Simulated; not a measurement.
## Cs: optical spectrum from first principles

What colour and refractive index does Cs have at this level of theory?

Main program and level: unnamed code; DFT, LDA, plane-wave PAW, default files, scalar-relativistic, independent-particle optical response without local fields.

**1. The structure**

The structure is cubic, space group Im-3m (No. 229). The conventional cell has a = 6.067 Å, b = 6.067 Å, c = 6.067 Å, α = 90.00°, β = 90.00°, γ = 90.00°.

**2. Ground state and bands**

The self-consistent density comes first; it also tells whether there is a gap, which decides the occupations and the need for a Drude term.

This step: DFT, LDA, plane-wave PAW, default files, scalar-relativistic, ground state.

Contents of input.yaml:

```yaml
crystal:
  lattice:
    - [-3.0335, 3.0335, 3.0335]
    - [3.0335, -3.0335, 3.0335]
    - [3.0335, 3.0335, -3.0335]
  atoms:
    - { symbol: Cs, position: [0.0, 0.0, 0.0] }
kpoints:
  mp_grid: { grid: [6, 6, 6] }
  band_path:
    path:
      - [[0.0, 0.0, 0.0], [0.5, -0.5, 0.5], [0.0, 0.0, 0.5], [0.0, 0.0, 0.0], [0.25, 0.25, 0.25], [0.5, -0.5, 0.5]]
      - [[0.25, 0.25, 0.25], [0.0, 0.0, 0.5]]
    npoints: 8
scf:
  occupations: { method: fermi_dirac, width: 0.05 }
  n_extra_bands: 6
hamiltonian:
  xc: lda
  pseudopotentials: { kind: paw }
output:
  forces: true
  stress: true
  populations: true
  write_bands: true
```

Started as:

```sh
$ dft run input.yaml --threads 4 --pin off --max-ram 8192MiB --backend cpu --events-out ev --progress --plain --runs-dir out
```

Numbers of over 12 decimals in the logs are rounded to 6 here.

The log of the run:

```text
scf.n_extra_bands = 6 over 5 filled bands (N_el = 9.0): the run solves 11 bands
Engine: dft, x86_64-unknown-linux-gnu
Pseudopotentials: kind: paw
Pseudopotential: Cs, paw, valence charge 9, recommended cutoff 420 eV (normal), Cs.paw
Functional definition: SPW92
  exchange = slater_x
  correlation = pw_c
Crystal: 1 atoms, lattice volume = 111.659 Å³
Basis set: ecut = 420 eV, 2171 PW (Γ)
Bands: 11, of which v1, the nominal top of the filled ones, is band 5 counted from 1 (4 counted from 0)
Symmetry: 48 space group operations
Space group: Im-3m (ITA 229), of the structure as read, at distance tolerance 4.8e-5 Å
k-points: 16 of 216
Non-local potential: Cs, projectors of the file, l = 0: 3, l = 1: 2, l = 2: 2, l = 3: 2
PAW form: soft (Blöchl's): semilocal exchange-correlation on the pseudo side does not see the compensation charge
PAW frozen core: Cs, regenerated for the run's functional, and the local potential with it (the file was generated under x = pbe(κ = 0.804, μ = 0.219515), c = pbe(β = 0.066725))
PAW one-centre angular grid: Cs, 194 points (default); XC on 64 Gauss nodes
Initial density: superposition of atomic densities (neutral atoms: chi_scale 0, normalization atom), corrected by the library's trained network
Initial wavefunctions: pseudopotential atomic-orbital guess
Functional: x = slater, c = lda
SCF iter   1: F=—  HF=-5504.847088 eV  |F-HF|=—  |Δ(HF+E_count)|=         —  Δρ=1.83e-3  dr2=2.52e-3  ethr=1.77e-3  ⟨swp⟩=6.4  Hψ=1410  notcnv=0  defer=1
preconditioner: auto → Kerker (q_TF=auto, 1.793 Å⁻¹)  [metal: Δε(μ)=0.107 eV  Ē_g=3.496 eV  σ=0.050 eV  W_gap=0.41  n_scr=12 (ndim 8)  ℏωp=3.5 eV  f_vac=0.000  D(μ)=2.57/eV (n_scr^D=12)]
SCF iter   2: F=—  HF=-5504.846447 eV  |F-HF|=—  |Δ(HF+E_count)|=   6.40e-4  Δρ=9.83e-4  dr2=8.38e-4  ethr=2.80e-5  ⟨swp⟩=2.7  Hψ=375  notcnv=0  defer=1
SCF iter   3: F=—  HF=-5504.846428 eV  |F-HF|=—  |Δ(HF+E_count)|=   1.87e-5  Δρ=1.78e-4  dr2=5.98e-5  ethr=9.31e-6  ⟨swp⟩=2.2  Hψ=226  notcnv=0  defer=1
SCF iter   4: F=—  HF=-5504.846462 eV  |F-HF|=—  |Δ(HF+E_count)|=   3.35e-5  Δρ=7.02e-5  dr2=1.14e-5  ethr=6.64e-7  ⟨swp⟩=1.6  Hψ=173  notcnv=0  defer=1
SCF iter   5: F=—  HF=-5504.846465 eV  |F-HF|=—  |Δ(HF+E_count)|=   3.29e-6  Δρ=2.75e-5  dr2=1.35e-6  ethr=1.26e-7  ⟨swp⟩=2.4  Hψ=212  notcnv=0  defer=1
SCF iter   6: F=-5504.846465 eV  HF=-5504.846465 eV  |F-HF|=1.14e-8  |Δ(HF+E_count)|=   4.19e-7  Δρ=4.05e-6  dr2=3.25e-8  ethr=1.11e-9  ⟨swp⟩=6.4  Hψ=897  notcnv=0
SCF 1 converged in 6 iterations: F = -5504.846465 eV  dr2 = 3.25e-8
  greatest PAW one-centre occupation: 0.933 electrons in one spin orbital (limit 2), on the Cs atom at site 0 (counted from 0), in its partial waves of l = 0
NSCF: frozen V_eff on 50 k-points
SCF converged after 6 iterations
Free energy (F): -5504.846465 eV
Harris-Foulkes:  -5504.846465 eV  (|F-HF|=1.14e-8)
Internal energy: -5504.828013 eV  (E = F + TS)
E sigma→0 (E₀):  -5504.837239 eV
Entropy (-TS):   -0.018452 eV (-18.452 meV/atom)
Fermi energy:    2.123911 eV
--- Per-component energies (eV) ---
  E_band       = -92.854482
  E_kinetic    = 140.938263
  E_local      = -390.828169  (includes V_loc(G=0)·N_el)
  E_nonlocal   = 32.704449
  E_hartree    = 136.058310
  E_xc         = -171.164012
  E_vxc        = -124.465922  (∫ρ·V_xc dr)
  E_paw        = -4902.988933  (= ΣΔE_a)
  E_vpaw       = -23.315990  (= ΣTr[D̂ρ^β])
  E_aug_tail   = -0.000001  (compensation charges beyond the density's cutoff)
  E_ewald      = -349.818476
  E_core_change = 0.270556  (= ΣΔE_core)
  E_smearing   = -0.018452  (= −TS)
  E_closure    = -0.000000  (closes the sum)
  Σ components = -5504.846465   (vs F -5504.846465, Δ=0.00e0)
--- Forces (eV/Å), atoms counted from 1 ---
  atom   1  Cs     0.00000000    -0.00000000     0.00000000
  max |Σ_I F_I| component: 1.84e-30 eV/Å
--- Stress (GPa, compression-positive) ---
       -0.284604       0.000000      -0.000000
        0.000000      -0.284604       0.000000
       -0.000000       0.000000      -0.284604
  P = ⅓ Tr σ = -0.2846 GPa (-2.846 kbar)
--- Band table (eV; the first three rows and the last of 16) ---
  k-point 0: bands = [... 1 lower, -8.4183, -8.4183, -8.4183, 0.4045, 4.5714, 4.5714, 4.5714, 5.4900, ... 2 higher]
  k-point 1: bands = [... 1 lower, -8.4585, -8.4313, -8.4183, 0.7164, 4.2403, 4.2907, 4.8848, 5.2491, ... 2 higher]
  k-point 2: bands = [... 1 lower, -8.5362, -8.4572, -8.4185, 1.5080, 3.4953, 3.8888, 5.3978, 5.5928, ... 2 higher]
  k-point 15: bands = [... 1 lower, -8.5292, -8.5292, -8.5292, 2.7748, 2.7748, 5.1917, 5.1917, 5.1917, ... 2 higher]
--- Löwdin populations: 1 site ---
  site symbol       q [e]
     0     Cs      8.9725
  spilling = 0.003054 (of n_electrons = 9.000000)
```

It took 2.4 s on 4 threads of Intel Xeon at 2.50GHz (Skylake/Cascade Lake), shared host; peak memory 0.35 GiB; 5.8 s of CPU time.

Numbers from this step:

| Property | Result |
| --- | --- |
| free energy | -5504.8465 eV |
| Fermi energy | 2.124 eV |
| electrons | 9 |
| symmetry operations | 48 |
| pressure | -0.2846 GPa |
| volume | 111.7 Å³ |
| gap on the path | 0 eV |

There are states at the Fermi level within the smearing, so the occupations stay smeared and the carriers get a Drude term. The cell is left with a pressure of -0.3 GPa, as it stands unrelaxed at this level.

The electronic bands at the labelled points (eV, zero at the Fermi level; # counts the bands kept):

```csv
point,#1,#2,#3,#4,#5,#6,#7
Γ,-10.54,-10.54,-10.54,-1.72,2.45,2.45,2.45
halfway,-10.62,-10.60,-10.60,-0.45,1.55,2.23,2.23
H,-10.65,-10.65,-10.65,0.65,0.65,3.07,3.07
halfway,-10.68,-10.62,-10.60,0.60,0.79,1.99,2.18
N,-10.70,-10.59,-10.54,0.00,0.96,1.61,3.17
halfway,-10.62,-10.57,-10.54,-1.05,1.73,1.95,3.14
Γ,-10.54,-10.54,-10.54,-1.72,2.45,2.45,2.45
halfway,-10.64,-10.56,-10.56,-0.74,1.59,1.59,3.44
P,-10.62,-10.62,-10.62,1.02,1.02,1.02,2.31
halfway,-10.65,-10.65,-10.57,0.88,0.88,1.04,3.21
H,-10.65,-10.65,-10.65,0.65,0.65,3.07,3.07
jump to P,-10.62,-10.62,-10.62,1.02,1.02,1.02,2.31
halfway,-10.67,-10.61,-10.56,0.38,0.95,1.33,3.09
N,-10.70,-10.59,-10.54,0.00,0.96,1.61,3.17
```

The electronic bands as a text plot (rows in eV, shown from -8.0 to 4.5 only):

```
    4.2 |        ******      ***                      *****   ***
    3.7 | ****  *        ********          ***********     ******
    3.2 |**   **    *****   ***************  **   *********   ***
    2.7 |*****  ****  ***  *      *******      * *       * ***
    2.1 |  ******      ****      ***   **       *       *
    1.6 |     **           *******       ****         **      ***
    1.1 |       ***       ******             *********     ******
    0.6 |        **********                    *  **  ***** **
    0.1 |       *          ****              **               ***
   -0.5 |     **               *            *
   -1.0 |    *                  **       ***
   -1.5 |****                     *******
   -2.0 |
   -2.5 |
   -3.1 |
   -3.6 |
   -4.1 |
   -4.6 |
   -5.1 |
   -5.7 |
   -6.2 |
   -6.7 |
   -7.2 |
   -7.7 |
         Γ           H       N        Γ         P        H|P    N
```

**3. Spectrum**

With the density converged, the vertical transitions are summed over the zone.

This step: DFT, LDA, plane-wave PAW, default files, scalar-relativistic, independent-particle optical response without local fields.

input.yaml, the sections that differ from step 2:

```yaml
kpoints:
  mp_grid: { grid: [7, 7, 7] }
scf:
  occupations: { method: fermi_dirac, width: 0.05 }
output:
  optics:
    e_range: [0, 14]
    de: 0.05
    sigma: 0.1
    drude_damping: 0.05
    nscf_kmesh: { grid: [10, 10, 10] }
    bands: { spectra_wanted_up_to: 14 }
# crystal, hamiltonian: as in step 2
```

The log of the run:

```text
[...]
Crystal: 1 atoms, lattice volume = 111.659 Å³
Basis set: ecut = 420 eV, 2171 PW (Γ)
Bands: 9, of which v1, the nominal top of the filled ones, is band 5 counted from 1 (4 counted from 0)
[... 1 set-up line as in the run before ...]
[...]
k-points: 20 of 343
[...]
SCF iter   1: F=—  HF=-5504.857918 eV  |F-HF|=—  |Δ(HF+E_count)|=         —  Δρ=1.83e-3  dr2=2.49e-3  ethr=1.77e-3  ⟨swp⟩=6.0  Hψ=1521  notcnv=0
[...]
SCF iter   9: F=-5504.857106 eV  HF=-5504.857106 eV  |F-HF|=9.09e-13  |Δ(HF+E_count)|=  3.55e-11  Δρ=2.09e-8  dr2=5.96e-13  ethr=1.00e-12  ⟨swp⟩=2.0  Hψ=352  notcnv=0
SCF 1 converged in 9 iterations: F = -5504.857106 eV  dr2 = 5.96e-13
[...]
NSCF: frozen V_eff on 47 k-points
output.optics: what the bands over the 39 summed would add to eps1, eps2 and the energy-loss function is held between a lower and an upper bound (4 Lanczos steps). eps1, eps2 and their loss function (loss_summed_bands) are given on every row as the summed bands alone make them. Along an axis, on a row where the two bounds hold the loss function to about 1 % of the greater of itself and 0.5 % of |1/eps|, its cell (loss_completed) is given, with the completed eps1 and eps2 that it is formed of (a cell that is left empty reads nan in the table and null in the record). The two bounds hold it so along every axis on all 280 rows up to 14.000 eV. [rest of the remark cut]
SCF converged after 9 iterations
Free energy (F): -5504.857106 eV
[...]
Internal energy: -5504.846125 eV  (E = F + TS)
E sigma→0 (E₀):  -5504.851616 eV
Entropy (-TS):   -0.010981 eV (-10.981 meV/atom)
Fermi energy:    2.132400 eV
[...]
--- Band table (eV; the first three rows and the last of 20) ---
[...]
```

Wall time 27 s (4 threads); peak memory 1.1 GiB.

Numbers from this step:

- centre of weight of the strongest loss peak in the window: 2.980 eV
- Drude plasma energy, first axis: 3.034 eV
- bands summed: 39
- spectra valid up to: 18.77 eV
- program's estimate of the k-sum error in Im epsilon: 0.31 %
- electrons in the f-sum: 9.095

Table of Im ε, any direction by photon energy; read off at these points:

photon energy (eV), Im ε, any direction and a bar:
```
    0.500        3.7 ###################
    0.750        1.8 #########
    1.000        5.6 #############################
    1.050        5.7 ##############################
    1.250        4.9 ##########################
    1.500        3.0 ################
    1.750        1.8 #########
    2.000        1.1 ######
    2.250        0.8 ####
    2.500        0.6 ###
    2.750        0.4 ##
    3.000        0.3 ##
    3.250        0.3 ##
    3.500        0.4 ##
    3.750        0.4 ##
    4.000        0.5 ###
    4.250        0.6 ###
    4.500        0.2 #
    4.750        0.2 #
    5.000        0.3 #
    5.250        0.2 #
    5.500        0.1 
    5.750        0.1 
    6.000        0.1 
    6.250        0.1 
    6.500        0.0 
    6.750        0.0 
    7.000        0.0 
    7.250        0.0 
    7.500        0.0 
    7.750        0.0 
    8.000        0.0 
    8.250        0.0 
    8.500        0.0 
    8.750        0.0 
    9.000        0.0 
    9.250        0.0 
    9.500        0.0 
    9.750        0.0 
   10.000        0.0 
   10.250        0.0 
   10.500        0.2 #
   10.750        0.7 ####
   11.000        0.6 ###
   11.250        0.7 ###
   11.500        0.9 #####
   11.750        1.6 ########
   12.000        1.8 #########
   12.200        2.2 ############
   12.250        2.2 ############
   12.500        1.6 ########
   12.750        1.1 ######
   13.000        0.9 #####
   13.250        1.2 ######
   13.500        1.6 ########
   13.750        2.4 #############
   14.000        2.3 ############
```

Re ε, any direction against photon energy:

photon energy (eV), Re ε, any direction and a bar from the least value:
```
      0.5      -32.1 
      1.0       -4.2 ########################
      1.5       -3.9 ########################
      2.0       -1.9 ##########################
      2.5       -0.7 ###########################
      3.0        0.1 ############################
      3.5        0.5 ############################
      4.0        0.7 ############################
      4.5        0.6 ############################
      5.0        0.8 ############################
      5.5        0.9 ############################
      6.0        1.1 #############################
      6.5        1.2 #############################
      7.0        1.3 #############################
      7.5        1.4 #############################
      8.0        1.4 #############################
      8.5        1.5 #############################
      9.0        1.6 #############################
      9.5        1.8 #############################
     10.0        2.0 #############################
     10.5        2.5 ##############################
     11.0        2.2 ##############################
     11.5        2.7 ##############################
     12.0        2.2 ##############################
     12.5        1.0 #############################
     13.0        1.6 #############################
     13.5        2.1 #############################
     14.0        1.3 #############################
```

Values under 1 per cm are given as 1. Absorption coefficient, any direction against photon energy:

| photon energy (eV) | absorption coefficient, any direction (1/cm) |
| --- | --- |
| 0.5 | 2.9e5 |
| 1.0 | 2.4e5 |
| 1.5 | 3.2e5 |
| 2.0 | 2.9e5 |
| 2.5 | 2.3e5 |
| 3.0 | 1.1e5 |
| 3.5 | 86135 |
| 4.0 | 1.1e5 |
| 4.5 | 47872 |
| 5.0 | 76793 |
| 5.5 | 26396 |
| 6.0 | 18820 |
| 6.5 | 13931 |
| 7.0 | 7457 |
| 7.5 | 8810 |
| 8.0 | 4452 |
| 8.5 | 4572 |
| 9.0 | 2147 |
| 9.5 | 1728 |
| 10.0 | 4303 |
| 10.5 | 63090 |
| 11.0 | 2.3e5 |
| 11.5 | 3.3e5 |
| 12.0 | 6.8e5 |
| 12.5 | 8.3e5 |
| 13.0 | 4.7e5 |
| 13.5 | 7.0e5 |
| 14.0 | 1.2e6 |

The loss function −Im 1/ε at q → 0, any direction has structure finer than the step of the table below, so its rows give means over 0.25 eV, whole bins alone (the curve runs from 0.3 to 14 eV). Peaks (eV: height): 2.950: 3.03, 4.300: 1.44, 12.650: 0.474.

Table of loss function −Im 1/ε at q → 0, any direction by energy loss; means over each step:

energy loss (eV), loss function −Im 1/ε at q → 0, any direction and a bar:
```
     0.50       0.00 
     0.75       0.03 
     1.00       0.11 #
     1.25       0.11 #
     1.50       0.12 #
     1.75       0.16 ##
     2.00       0.24 ###
     2.25       0.39 ####
     2.50       0.71 ########
     2.75       1.61 ##################
     3.00       2.72 ##############################
     3.25       1.49 ################
     3.50       0.89 ##########
     3.75       0.70 ########
     4.00       0.65 #######
     4.25       1.08 ############
     4.50       0.52 ######
     4.75       0.24 ###
     5.00       0.35 ####
     5.25       0.22 ##
     5.50       0.11 #
     5.75       0.07 #
     6.00       0.06 #
     6.25       0.05 
     6.50       0.03 
     6.75       0.02 
     7.00       0.02 
     7.25       0.01 
     7.50       0.01 
     7.75       0.01 
     8.00       0.01 
     8.25       0.01 
     8.50       0.01 
     8.75       0.00 
     9.00       0.00 
     9.25       0.00 
     9.50       0.00 
     9.75       0.00 
    10.00       0.00 
    10.25       0.00 
    10.50       0.03 
    10.75       0.11 #
    11.00       0.12 #
    11.25       0.10 #
    11.50       0.12 #
    11.75       0.18 ##
    12.00       0.22 ##
    12.25       0.31 ###
    12.50       0.44 #####
    12.75       0.43 #####
    13.00       0.29 ###
    13.25       0.24 ###
    13.50       0.23 ##
    13.75       0.27 ###
```

The reflectivity at normal incidence, any direction by photon energy; read off at these points:

```
photon energy (eV)  reflectivity at normal incidence, any direction (%)
              0.50                                                 96.2
              1.00                                                 54.6
              1.50                                                 61.6
              1.70                                                 62.2
              2.00                                                 60.4
              2.50                                                 48.8
              3.00                                                 20.3
              3.50                                                 3.48
              4.00                                                 2.25
              4.30                                                 7.70
              4.50                                                 1.91
              5.00                                                0.825
              5.50                                               0.0988
              6.00                                               0.0556
              6.50                                                0.156
              7.00                                                0.344
              7.50                                                0.566
              8.00                                                0.808
              8.50                                                 1.10
              9.00                                                 1.51
              9.50                                                 2.02
             10.00                                                 2.87
             10.50                                                 5.34
             11.00                                                 4.78
             11.50                                                 7.43
             12.00                                                 9.43
             12.25                                                 11.9
             12.50                                                 8.87
             13.00                                                 3.97
             13.50                                                 8.24
             14.00                                                 13.0
```

From ε follow the optical constants at some laser and lamp lines:

| wavelength (nm) | n | k | R (%) | 1/α |
| --- | --- | --- | --- | --- |
| 1064 | 1.13 | 2.398 | 56.1 | 35 nm |
| 633 | 0.41 | 1.487 | 60.8 | 34 nm |
| 532 | 0.34 | 1.065 | 53.2 | 40 nm |
| 450 | 0.32 | 0.642 | 40.4 | 56 nm |
| 405 | 0.49 | 0.320 | 15.4 | 101 nm |
| 308 | 0.91 | 0.282 | 2.3 | 87 nm |
| 193 | 1.07 | 0.023 | 0.1 | 660 nm |

In reflection the computed colour is yellow: x = 0.345, y = 0.367, luminous reflectivity 55 %.

**4. Results**

| Quantity | Value |
| --- | --- |
| gap on the path | 0 eV |
| Drude plasma energy, first axis | 3.03 eV |
| centre of weight of the strongest loss peak in the window, first axis | 2.98 eV |

What this shows: At this level (LDA, independent particles) Cs is a metal with a Drude plasma energy of 3.0 eV; it reflects 56 % at 550 nm. Along x the bare Drude plasma energy is 3.0 eV; Re ε first rises through zero at 2.96 eV. The strongest loss structure up to 14 eV has its centre of weight at 3.0 eV; a free-electron gas of the 9.1 electrons in the f-sum would put its plasmon at 10.6 eV. In reflection the computed colour is yellow: x = 0.345, y = 0.367, luminous reflectivity 55 %. In the base run ε includes the program's bounded estimate of what the bands above those summed add. The carriers' damping of 0.05 eV is typed, not computed; at 0.8 eV the carriers give 41 % of Im ε along the first axis; the rest comes from the sum over bands, which at low energy also holds close bands and the noise of the mesh. Spin-orbit coupling is left out although heavy atoms are present. The Fermi-Dirac width of 0.05 eV acts as an electron temperature of 580 K in the carriers' term.

[Logs are printed without paths, hosts, clocks, repeated set-up lines and the standing remarks that a program may print on its own settings, such as how far it seeks lower states.]

[Hosts, paths, dates, database ids (printed as entryN), source tags and the programs' standing remarks are cut or masked in the printed files.]
